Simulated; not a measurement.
Entries from a set of simulations; values are calculated unless marked as measured.

```cif
data_srmoo3
_symmetry_space_group_name_H-M 'Pm-3m'
_symmetry_Int_Tables_number 221
_cell_length_a 4.0806
_cell_length_b 4.0806
_cell_length_c 4.0806
_cell_angle_alpha 90.000
_cell_angle_beta 90.000
_cell_angle_gamma 90.000
_cell_volume 67.95
loop_
_atom_site_label
_atom_site_type_symbol
_atom_site_symmetry_multiplicity
_atom_site_Wyckoff_symbol
_atom_site_fract_x
_atom_site_fract_y
_atom_site_fract_z
_atom_site_occupancy
Sr1 Sr 1 b 0.50000 0.50000 0.50000 1
Mo1 Mo 1 a 0.00000 0.00000 0.00000 1
O1 O 3 d 0.50000 0.00000 0.00000 1
_calc_subject 'Screened interactions in SrMoO3 (Pm-3m)'
_calc_method 'DFT, LDA, plane waves, PAW (and 1 further level or step)'
_calc_program 'unnamed code'
_calc_settings_of_one_run 'cutoff 420 eV, 6×6×6 k-mesh, smearing width 0.08 eV, default PAW, coordination {"Mo": "octahedral"}, magnetic state non-magnetic by constraint'
_calc_cost '3 runs, 8.8 min in all on 8 threads of Arm Neoverse V2, shared host (the runs of this entry)'
_calc_notes 'This run has no spin polarisation, although Mo can carry a moment. The cell and positions are those that the Materials Project relaxed with its own functionals (PBE, PBE+U or r2SCAN), kept fixed. Limits: no spin-orbit coupling. The bands cross the Fermi level under this constraint, which need not be the crystal’s state: magnetic order, correlation or a lattice distortion may open a gap.'
_calc_mo_t2g 'U 2.95 eV, U′ 2.34 eV, J 0.29 eV, bare V 11.6 eV'
_calc_mo_t2g_anion_p 'U 4.95 eV, U′ 4.06 eV, J 0.45 eV, bare V 14.4 eV'
_calc_method 'constrained RPA on non-magnetic LDA, 6×6×6 mesh, static; search for lower states off'
```

[Paths, hosts, dates, memory and timing lines, banners, echoed tables and standing remarks are left out of the program output.]

[Logs are printed without paths, hosts, clocks, repeated set-up lines and the standing remarks that a program may print on its own settings, such as how far it seeks lower states.]

[Runs of the session that timed out or met a known fault of the program may be left out.]

[Hosts, paths, dates, database ids (printed as entryN), source tags and the programs' standing remarks are cut or masked in the printed files.]
